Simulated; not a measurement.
# N_i (void) (−1) in a 128-atom cell of C (Fd-3m)

How does the lattice of C (Fd-3m) respond to N_i (void) at charge −1, and which states lie at the filling edge? The model is a cell of 128 host atoms with 1 N put in.

Main program and level: unnamed code; plane-wave PAW DFT, PBEsol; relaxation and single points of a defect supercell at fixed charge in a uniform background.

### 1. Starting point

The cell holds 129 atoms: 128 C and 1 N. Its edges and angles: a = 10.052 Å, b = 10.052 Å, c = 10.052 Å, α = 60.0°, β = 60.0°, γ = 60.0°. It derives from C (space group Fd-3m). Nearest the centre at fractional (0.188, 0.688, 0.688): N129 at 0.00 Å, C61 at 1.54 Å, C55 at 1.54 Å, C31 at 1.54 Å, C63 at 1.54 Å, C54 at 1.78 Å, C56 at 1.78 Å, C62 at 1.78 Å. The cell carries charge −1.

Screening for the image-charge correction: ε∞ = 5.87, ε0 = 5.87, from a response run on this crystal (DFPT, PBEsol) at that run's own cell.

The cell's shortest repeat is 10.1 Å.

### 2. Relaxing the atoms, PBEsol

Each atom starts 0.05 Å or so off its site in a random direction: a symmetric start keeps its symmetry, and would miss off-centre moves and Jahn–Teller distortions. Forces are taken at one point at (¼, ¼, ¼). The cell holds 1 electron more than the neutral one, with a uniform background that keeps it neutral on the whole.

A first try with fixed occupations did not converge (100 cycles in all, 83 s). This run has a Fermi–Dirac width of 0.01 eV.

qm1.relax_smeared/input.yaml

```yaml
crystal:
  lattice:
    - [0.0, 1.77688093, 1.77688093]
    - [1.77688093, 0.0, 1.77688093]
    - [1.77688093, 1.77688093, 0.0]
  atoms:
    - { symbol: C, position: [0.0, 0.0, 0.0] }
    - { symbol: C, position: [0.25, 0.25, 0.25] }
  supercell: [4, 4, 4]
  defects:
    - { interstitial: { symbol: "N", position: [0.1875, 0.6875, 0.6875] } }
total_charge: -1
basis:
  ecutwfc: 420
  xc_grid: 2
hamiltonian:
  xc: pbesol
  pseudopotentials: { kind: paw, paw: { folder: soft_1 }, xc_functional: pbe }
kpoints:
  mp_grid: { grid: [1, 1, 1], shift: [0.25, 0.25, 0.25] }
scf:
  occupations: { method: fermi_dirac, width: 0.01 }
  max_iter: 100
output:
  forces: true
  charged_corrections: { epsilon: 5.87, static_epsilon: 5.87 }
relax:
  f_tol: 0.02
  max_steps: 80
  random_displacement: { amplitude: 0.05, seed: 8236 }
checkpoint:
  write: "../qm1.relax_smeared.run"
  compress: false
  write_wavefunctions: true
  write_every: 100000
```

The run is started by

```sh
dft run input.yaml --threads 4 --pin off --max-ram 7536MiB --backend cpu --events-out ev --progress --plain --runs-dir out
```

Numbers of over 12 decimals in the logs are rounded to 6 here.

The program printed:

```text
[... repeated set-up lines and file paths are left out, and long positions are rounded to six places ...]
Engine: dft, aarch64-unknown-linux-gnu
Pseudopotentials: kind: paw
Pseudopotential: C, paw, valence charge 4, recommended cutoff 420 eV (normal), soft_1/C.paw
Pseudopotential: N, paw, valence charge 5, recommended cutoff 420 eV (normal), soft_1/N.paw
Functional definition: PBEsol
  exchange = pbesol_x
  correlation = pbesol_c
Crystal: 129 atoms, lattice volume = 718.100 Å³
Basis set: ecut = 420 eV, 14163 PW (Γ), exchange–correlation on 144×144×144 points (8 copies of the dense FFT grid, shifted against one another)
Bands: 388, of which v1, the nominal top of the filled ones, is band 259 counted from 1 (258 counted from 0)
Symmetry: 1 space group operations
k-points: 1
Non-local potential: C, projectors of the file, l = 0: 2, l = 1: 2, l = 2: 1
Non-local potential: N, projectors of the file, l = 0: 2, l = 1: 2, l = 2: 1
PAW form: soft (Blöchl's): semilocal exchange-correlation on the pseudo side does not see the compensation charge
PAW frozen core: C, regenerated for the run's functional, and the local potential with it (the file was generated under x = pbe(κ = 0.804, μ = 0.219515), c = pbe(β = 0.066725))
PAW frozen core: N, regenerated for the run's functional, and the local potential with it (the file was generated under x = pbe(κ = 0.804, μ = 0.219515), c = pbe(β = 0.066725))
PAW one-centre angular grid: C, 110 points (default); XC on 64 Gauss nodes
PAW one-centre angular grid: N, 110 points (default); XC on 64 Gauss nodes
Initial density: superposition of atomic densities (chi_scale 0.1, normalization cell, long waves kept (reshape's long-wave potential 0.20 eV rms))
Initial wavefunctions: pseudopotential atomic-orbital guess
Functional: x = pbesol(κ = 0.804, μ = 0.123457), c = pbesol(β = 0.046)
SCF iter   1: F=—  HF=-31938.233366 eV  |F-HF|=—  |Δ(HF+E_count)|=         —  Δρ=1.41e-1  dr2=1.00e2  ethr=3.10e-3  ⟨swp⟩=6.0  Hψ=1545  notcnv=0  defer=66
preconditioner: auto → Resta (q_TF=auto, 2.584 Å⁻¹)  ε∞=4.4  [insulator: Δε(μ)=0.152 eV  Ē_g=17.168 eV  σ=0.010 eV  W_gap=1.00  n_scr=180 (ndim 8)  ℏωp=31.5 eV  f_vac=0.000  D(μ)=0.20/eV (n_scr^D=0)  ε∞_Penn≈4.4]
SCF iter   2: F=—  HF=-31911.779965 eV  |F-HF|=—  |Δ(HF+E_count)|=    2.65e1  Δρ=7.95e-2  dr2=3.21e1  ethr=3.10e-3  ⟨swp⟩=2.0  Hψ=715  notcnv=0  defer=119
SCF iter   3: F=—  HF=-31900.739209 eV  |F-HF|=—  |Δ(HF+E_count)|=    1.10e1  Δρ=3.95e-2  dr2=4.14e0  ethr=3.10e-3  ⟨swp⟩=3.0  Hψ=547  notcnv=0  defer=119
SCF iter   4: F=—  HF=-31899.944041 eV  |F-HF|=—  |Δ(HF+E_count)|=   7.95e-1  Δρ=2.21e-2  dr2=1.35e0  ethr=7.99e-4  ⟨swp⟩=3.0  Hψ=728  notcnv=0  defer=118
SCF iter   5: F=—  HF=-31899.955883 eV  |F-HF|=—  |Δ(HF+E_count)|=   1.18e-2  Δρ=2.01e-2  dr2=1.18e0  ethr=2.61e-4  ⟨swp⟩=2.0  Hψ=540  notcnv=0  defer=118
SCF iter   6: F=—  HF=-31899.890951 eV  |F-HF|=—  |Δ(HF+E_count)|=   6.49e-2  Δρ=1.93e-2  dr2=1.09e0  ethr=2.28e-4  ⟨swp⟩=1.0  Hψ=270  notcnv=0  defer=118
SCF iter   7: F=—  HF=-31899.820379 eV  |F-HF|=—  |Δ(HF+E_count)|=   7.06e-2  Δρ=1.52e-2  dr2=7.00e-1  ethr=2.10e-4  ⟨swp⟩=1.0  Hψ=270  notcnv=0  defer=118
SCF iter   8: F=—  HF=-31899.775534 eV  |F-HF|=—  |Δ(HF+E_count)|=   4.48e-2  Δρ=5.92e-3  dr2=1.34e-1  ethr=1.35e-4  ⟨swp⟩=1.0  Hψ=270  notcnv=0  defer=118
SCF iter   9: F=—  HF=-31899.776803 eV  |F-HF|=—  |Δ(HF+E_count)|=   1.27e-3  Δρ=6.73e-3  dr2=1.40e-1  ethr=2.59e-5  ⟨swp⟩=2.0  Hψ=273  notcnv=0  defer=118
SCF iter  10: F=—  HF=-31899.773922 eV  |F-HF|=—  |Δ(HF+E_count)|=   2.88e-3  Δρ=6.51e-3  dr2=1.23e-1  ethr=2.59e-5  ⟨swp⟩=2.0  Hψ=272  notcnv=0  defer=118
SCF iter  11: F=—  HF=-31899.769739 eV  |F-HF|=—  |Δ(HF+E_count)|=   4.18e-3  Δρ=2.73e-3  dr2=2.84e-2  ethr=2.38e-5  ⟨swp⟩=1.0  Hψ=270  notcnv=0  defer=118
SCF iter  12: F=—  HF=-31899.768723 eV  |F-HF|=—  |Δ(HF+E_count)|=   1.02e-3  Δρ=1.21e-3  dr2=5.86e-3  ethr=5.49e-6  ⟨swp⟩=1.0  Hψ=270  notcnv=0  defer=118
SCF iter  13: F=—  HF=-31899.767861 eV  |F-HF|=—  |Δ(HF+E_count)|=   8.63e-4  Δρ=8.71e-4  dr2=2.67e-3  ethr=1.13e-6  ⟨swp⟩=1.0  Hψ=388  notcnv=0  defer=118
SCF iter  14: F=—  HF=-31899.767809 eV  |F-HF|=—  |Δ(HF+E_count)|=   5.21e-5  Δρ=8.20e-4  dr2=2.07e-3  ethr=5.16e-7  ⟨swp⟩=1.0  Hψ=270  notcnv=0  defer=118
SCF iter  15: F=—  HF=-31899.767725 eV  |F-HF|=—  |Δ(HF+E_count)|=   8.37e-5  Δρ=2.25e-4  dr2=1.38e-4  ethr=4.00e-7  ⟨swp⟩=1.0  Hψ=270  notcnv=0  defer=118
SCF iter  16: F=—  HF=-31899.767717 eV  |F-HF|=—  |Δ(HF+E_count)|=   7.73e-6  Δρ=6.45e-5  dr2=1.21e-5  ethr=2.67e-8  ⟨swp⟩=2.0  Hψ=279  notcnv=0  defer=118
SCF iter  17: F=-31899.767716 eV  HF=-31899.767716 eV  |F-HF|=4.97e-7  |Δ(HF+E_count)|=   7.94e-7  Δρ=1.63e-5  dr2=7.74e-7  ethr=1.93e-9  ⟨swp⟩=3.0  Hψ=700  notcnv=0
SCF 1 converged in 17 iterations: F = -31899.767716 eV  dr2 = 7.74e-7
  greatest PAW one-centre occupation: 0.899 electrons in one spin orbital (limit 2), on the N atom at site 128 (counted from 0), in its partial waves of l = 0
relax step   1: F+E_penalty+E_count = -31899.76771580 eV  Δ(F+E_penalty+E_count) = +0.000e0 eV  max|allowed force component| = 8.835e0 eV/Å  Δτ_max = 0.0000 Å  (17 SCF iters, dr2 threshold 1.00e-5 eV, accepted)
[... the SCF cycles and remarks between the steps are left out from here to the last step ...]
relax step   2: F+E_penalty+E_count = -31908.49159137 eV  Δ(F+E_penalty+E_count) = -8.724e0 eV  max|allowed force component| = 5.253e0 eV/Å  Δτ_max = 0.0947 Å  (12 SCF iters, dr2 threshold 1.00e-4 eV, accepted)
relax step   3: F+E_penalty+E_count = -31911.59369554 eV  Δ(F+E_penalty+E_count) = -3.102e0 eV  max|allowed force component| = 5.264e0 eV/Å  Δτ_max = 0.2000 Å  (7 SCF iters, dr2 threshold 1.00e-4 eV, accepted)
relax step   4: F+E_penalty+E_count = -31912.68539442 eV  Δ(F+E_penalty+E_count) = -1.092e0 eV  max|allowed force component| = 4.649e0 eV/Å  Δτ_max = 0.2000 Å  (5 SCF iters, dr2 threshold 1.00e-4 eV, accepted)
relax step   5: F+E_penalty+E_count = -31914.73282282 eV  Δ(F+E_penalty+E_count) = -2.047e0 eV  max|allowed force component| = 4.308e0 eV/Å  Δτ_max = 0.1957 Å  (5 SCF iters, dr2 threshold 1.00e-4 eV, accepted)
relax step   6: F+E_penalty+E_count = -31917.09311701 eV  Δ(F+E_penalty+E_count) = -2.360e0 eV  max|allowed force component| = 7.233e0 eV/Å  Δτ_max = 0.1979 Å  (5 SCF iters, dr2 threshold 1.00e-4 eV, accepted)
relax step   7: F+E_penalty+E_count = -31919.68360152 eV  Δ(F+E_penalty+E_count) = -2.590e0 eV  max|allowed force component| = 4.061e0 eV/Å  Δτ_max = 0.1979 Å  (5 SCF iters, dr2 threshold 1.00e-4 eV, accepted)
relax step   8: F+E_penalty+E_count = -31919.66686622 eV  Δ(F+E_penalty+E_count) = +1.674e-2 eV  max|allowed force component| = 1.202e1 eV/Å  Δτ_max = 0.1943 Å  (5 SCF iters, dr2 threshold 1.00e-4 eV, rejected (line search))
relax step   9: F+E_penalty+E_count = -31921.14764933 eV  Δ(F+E_penalty+E_count) = -1.464e0 eV  max|allowed force component| = 2.513e0 eV/Å  Δτ_max = 0.0972 Å  (7 SCF iters, accepted)
relax step  10: F+E_penalty+E_count = -31921.88521244 eV  Δ(F+E_penalty+E_count) = -7.376e-1 eV  max|allowed force component| = 1.163e0 eV/Å  Δτ_max = 0.0975 Å  (5 SCF iters, dr2 threshold 1.00e-4 eV, accepted)
relax step  11: F+E_penalty+E_count = -31921.94295564 eV  Δ(F+E_penalty+E_count) = -5.774e-2 eV  max|allowed force component| = 2.729e0 eV/Å  Δτ_max = 0.1500 Å  (5 SCF iters, dr2 threshold 1.00e-4 eV, accepted)
relax step  12: F+E_penalty+E_count = -31922.03871534 eV  Δ(F+E_penalty+E_count) = -9.576e-2 eV  max|allowed force component| = 5.762e-1 eV/Å  Δτ_max = 0.0292 Å  (5 SCF iters, dr2 threshold 1.00e-4 eV, accepted)
relax step  13: F+E_penalty+E_count = -31922.05584830 eV  Δ(F+E_penalty+E_count) = -1.713e-2 eV  max|allowed force component| = 2.546e-1 eV/Å  Δτ_max = 0.0348 Å  (4 SCF iters, dr2 threshold 2.08e-5 eV, accepted)
relax step  14: F+E_penalty+E_count = -31922.05933538 eV  Δ(F+E_penalty+E_count) = -3.487e-3 eV  max|allowed force component| = 1.485e-1 eV/Å  Δτ_max = 0.0079 Å  (4 SCF iters, dr2 threshold 4.05e-6 eV, accepted)
relax step  15: F+E_penalty+E_count = -31922.06205936 eV  Δ(F+E_penalty+E_count) = -2.724e-3 eV  max|allowed force component| = 2.392e-2 eV/Å  Δτ_max = 0.0028 Å  (3 SCF iters, dr2 threshold 4.30e-6 eV, accepted)
relax step  16: F+E_penalty+E_count = -31922.06214835 eV  Δ(F+E_penalty+E_count) = -8.899e-5 eV  max|allowed force component| = 2.643e-2 eV/Å  Δτ_max = 0.0014 Å  (4 SCF iters, accepted)
relax step  17: F+E_penalty+E_count = -31922.06198508 eV  Δ(F+E_penalty+E_count) = +1.633e-4 eV  max|allowed force component| = 1.010e-1 eV/Å  Δτ_max = 0.0051 Å  (5 SCF iters, rejected (line search))
relax step  18: F+E_penalty+E_count = -31922.06221587 eV  Δ(F+E_penalty+E_count) = -6.751e-5 eV  max|allowed force component| = 2.754e-2 eV/Å  Δτ_max = 0.0025 Å  (4 SCF iters, accepted)
relax step  19: F+E_penalty+E_count = -31922.06231274 eV  Δ(F+E_penalty+E_count) = -9.688e-5 eV  max|allowed force component| = 3.627e-2 eV/Å  Δτ_max = 0.0065 Å  (4 SCF iters, dr2 threshold 7.59e-7 eV, accepted)
relax step  20: F+E_penalty+E_count = -31922.05832199 eV  Δ(F+E_penalty+E_count) = +3.991e-3 eV  max|allowed force component| = 2.396e-1 eV/Å  Δτ_max = 0.0118 Å  (4 SCF iters, dr2 threshold 1.32e-6 eV, rejected (line search))
SCF iter   1: F=—  HF=-31922.064002 eV  |F-HF|=—  |Δ(HF+E_count)|=         —  Δρ=7.08e-4  dr2=2.69e-3  ethr=6.56e-6  ⟨swp⟩=5.0  Hψ=908  notcnv=0  defer=122
SCF iter   2: F=—  HF=-31922.063237 eV  |F-HF|=—  |Δ(HF+E_count)|=   7.65e-4  Δρ=3.30e-4  dr2=4.81e-4  ethr=5.20e-7  ⟨swp⟩=2.0  Hψ=494  notcnv=0  defer=122
SCF iter   3: F=—  HF=-31922.063059 eV  |F-HF|=—  |Δ(HF+E_count)|=   1.78e-4  Δρ=5.37e-5  dr2=1.21e-5  ethr=9.28e-8  ⟨swp⟩=3.0  Hψ=526  notcnv=0  defer=122
SCF iter   4: F=—  HF=-31922.062366 eV  |F-HF|=—  |Δ(HF+E_count)|=   6.93e-4  Δρ=1.22e-5  dr2=6.63e-7  ethr=2.34e-9  ⟨swp⟩=3.0  Hψ=526  notcnv=0  defer=122
SCF iter   5: F=-31922.062366 eV  HF=-31922.062366 eV  |F-HF|=2.47e-8  |Δ(HF+E_count)|=   1.96e-8  Δρ=3.01e-6  dr2=6.10e-8  ethr=1.93e-11  ⟨swp⟩=5.0  Hψ=1047  notcnv=0
SCF 21 converged in 5 iterations: F = -31922.062366 eV  dr2 = 6.10e-8
relax step  21: F+E_penalty+E_count = -31922.06236560 eV  Δ(F+E_penalty+E_count) = -5.286e-5 eV  max|allowed force component| = 1.296e-2 eV/Å  Δτ_max = 0.0050 Å  (5 SCF iters, accepted)
NSCF: frozen V_eff on 1 k-points
the band table was solved once a step of the walk had ended and its energy, with any forces and stress, was formed, with the checks that follow a solve (1670 applications of the Hamiltonian). They found nothing against the state; [...]
SCF converged after 5 iterations
Free energy (F): -31922.062366 eV
Harris-Foulkes:  -31922.062366 eV  (|F-HF|=2.47e-8)
Internal energy: -31922.062366 eV  (E = F + TS)
E sigma→0 (E₀):  -31922.062366 eV
Fermi energy:    17.280200 eV
--- Per-component energies (eV) ---
  E_band       = 2364.326602
  E_kinetic    = 11741.855595
  E_local      = -7217.490976  (includes V_loc(G=0)·N_el)
  E_nonlocal   = 2986.529530
  E_hartree    = 1757.934496
  E_xc         = -6157.563537
  E_vxc        = -7632.208156  (∫ρ·V_xc dr)
  E_paw        = -12429.999652  (= ΣΔE_a)
  E_vpaw       = -1030.230182  (= ΣTr[D̂ρ^β])
  E_aug_tail   = 0.003565  (compensation charges beyond the density's cutoff)
  E_ewald      = -22606.060348
  E_core_change = 2.728961  (= ΣΔE_core)
  E_smearing   = -0.000000  (= −TS)
  E_closure    = -0.000000  (closes the sum)
  E_deformation_potential = -21.960892  (in the stress; not in F)
  Σ components = -31922.062366   (vs F -31922.062366, Δ=0.00e0)
--- Forces (eV/Å), atoms counted from 1 ---
  atom   1  C      0.00005493    -0.00010909    -0.00012653
  atom   2  C      0.00019871     0.00045572     0.00027639
  [... 27 atoms left out ...]
  atom  30  C      0.00133898    -0.00131904    -0.00109992
  atom  31  C      0.00020487     0.00013135    -0.00099147
  atom  32  C     -0.00015285     0.00011177     0.00043050
  [... 21 atoms left out ...]
  atom  54  C      0.00338524    -0.01296290    -0.01039470
  atom  55  C      0.00626249    -0.00269830    -0.00098992
  atom  56  C     -0.00132237    -0.00165550    -0.00088146
  [... 4 atoms left out ...]
  atom  61  C     -0.00452184    -0.00262039    -0.00025657
  atom  62  C      0.00031936    -0.00034689     0.00016047
  atom  63  C      0.00032500     0.00055458    -0.00059894
  [... 65 atoms left out ...]
  atom 129  N     -0.00380991     0.00872509     0.00801132
  max |Σ_I F_I| component: 6.02e-5 eV/Å
--- Charged-cell corrections in eV (Makov–Payne, q = -1.000 e, ε = 5.870) ---
  F (periodic)     = -31922.062366  (uncorrected; the corrections below are reported, never added to it)
  E_corr1          = +0.395605  (monopole, q²α_M/2εL)
  F Makov-Payne    = -31921.666761  (F + E_corr1; no measured alignment; for a localised charge, not one spread in a band: unchecked)
  no potential alignment in this run, which stands beside a crystal: run the host's input off dft write-host-input, and read the two finished runs by dft place-levels (neither reads a slab, a wire or a sheet, whose cell leaves a vacuum)
--- Band table (eV) ---
  k-point 0: bands = ["-8.1992", "-7.4975", "-7.0129", "-6.6155", [... 380 left out ...] "24.5166", "24.5503", "24.5636", "24.6034"]
--- Relaxed structure (21 steps of the walk, 18 accepted, 0 SCFs on fresh bases) ---
  F+E_penalty+E_count = -31922.06236560 eV   max|allowed force component| = 1.296e-2 eV/Å
  atoms:
    - { symbol: C, position: [-0.001313, 0.001891, 0.001308] }
    - { symbol: C, position: [0.061918, 0.064088, 0.063500] }
    [... 27 atoms left out ...]
    - { symbol: C, position: [0.051893, 0.824359, 0.567142] }
    - { symbol: C, position: [-0.008003, 0.756213, 0.755629] }
    - { symbol: C, position: [0.058252, 0.816991, 0.816409] }
    [... 21 atoms left out ...]
    - { symbol: C, position: [0.355326, 0.519996, 0.519593] }
    - { symbol: C, position: [0.231887, 0.515271, 0.770529] }
    - { symbol: C, position: [0.306730, 0.567452, 0.823717] }
    [... 4 atoms left out ...]
    - { symbol: C, position: [0.231879, 0.771116, 0.514695] }
    - { symbol: C, position: [0.306732, 0.824291, 0.566868] }
    - { symbol: C, position: [0.245839, 0.756145, 0.755561] }
    [... 65 atoms left out ...]
    - { symbol: N, position: [0.265795, 0.609481, 0.608898] }
```

It took 5.6 min on 4 threads of Arm Neoverse V1, shared host; peak memory 1.9 GiB; 21 min of CPU time.

The steps of the relaxation:

| step | energy less that of the first step (eV) | largest force component (eV/Å) |
| --- | --- | --- |
| 1 | 0.0000 | 8.8352 |
| 2 | -8.7239 | 5.2529 |
| 3 | -11.8260 | 5.2639 |
| 4 | -12.9177 | 4.6490 |
| 5 | -14.9651 | 4.3080 |
| 6 | -17.3254 | 7.2327 |
| 7 | -19.9159 | 4.0609 |
| 8 | -19.8992 | 12.0247 |
| 9 | -21.3799 | 2.5128 |
| 10 | -22.1175 | 1.1630 |
| 11 | -22.1752 | 2.7295 |
| 12 | -22.2710 | 0.5762 |
| 13 | -22.2881 | 0.2546 |
| 14 | -22.2916 | 0.1485 |
| 15 | -22.2943 | 0.0239 |
| 16 | -22.2944 | 0.0264 |
| 17 | -22.2943 | 0.1010 |
| 18 | -22.2945 | 0.0275 |
| 19 | -22.2946 | 0.0363 |
| 20 | -22.2906 | 0.2396 |
| 21 | -22.2946 | 0.0130 |

Relaxation steps 8, 17, 20 were tried and not accepted.

The atoms that moved most (Å, from the sites as typed, ahead of the random displacement, the mean shift of all atoms taken out):

| atom | dx | dy | dz | length |
| --- | --- | --- | --- | --- |
| N129 | -1.115 | 0.001 | 0.001 | 1.115 |
| C54 | -0.609 | 0.003 | 0.001 | 0.609 |
| C61 | 0.253 | -0.021 | 0.020 | 0.254 |
| C55 | 0.252 | 0.020 | -0.021 | 0.254 |
| C85 | -0.206 | 0.042 | 0.042 | 0.215 |
| C53 | -0.206 | -0.042 | -0.042 | 0.214 |
| C24 | 0.115 | 0.008 | -0.039 | 0.122 |
| C30 | 0.115 | -0.039 | 0.008 | 0.122 |

The largest force component ends at 0.0130 eV/Å, within the tolerance of 0.02 eV/Å. The energy fell by 22.29 eV, counted from the randomly displaced start.

Neighbours of N129 at the end:

| atom | distance (Å) |
| --- | --- |
| C54 | 1.271 |
| C55 | 1.372 |
| C61 | 1.372 |
| C62 | 2.194 |
| C85 | 2.194 |
| C56 | 2.194 |
| C30 | 2.195 |
| C24 | 2.195 |
| C53 | 2.195 |

Among the bonds that opened: C54–C55 1.54 to 2.17 Å; C54–C61 1.54 to 2.17 Å.

Among the atoms that came to bonding distance: C54–N129 1.27 Å (from 1.78).

(Continued in part 2 of 2.)

[Logs are printed without paths, hosts, clocks, repeated set-up lines and the standing remarks that a program may print on its own settings, such as how far it seeks lower states.]

[Hosts, paths, dates, database ids (printed as entryN), source tags and the programs' standing remarks are cut or masked in the printed files.]

[A defect's name tells the site on which it was built; relaxed atoms can leave that site.]

[For some hosts the program warned that the k-mesh of the response run may be too coarse for force constants and the static dielectric constant; such warnings are not shown here.]
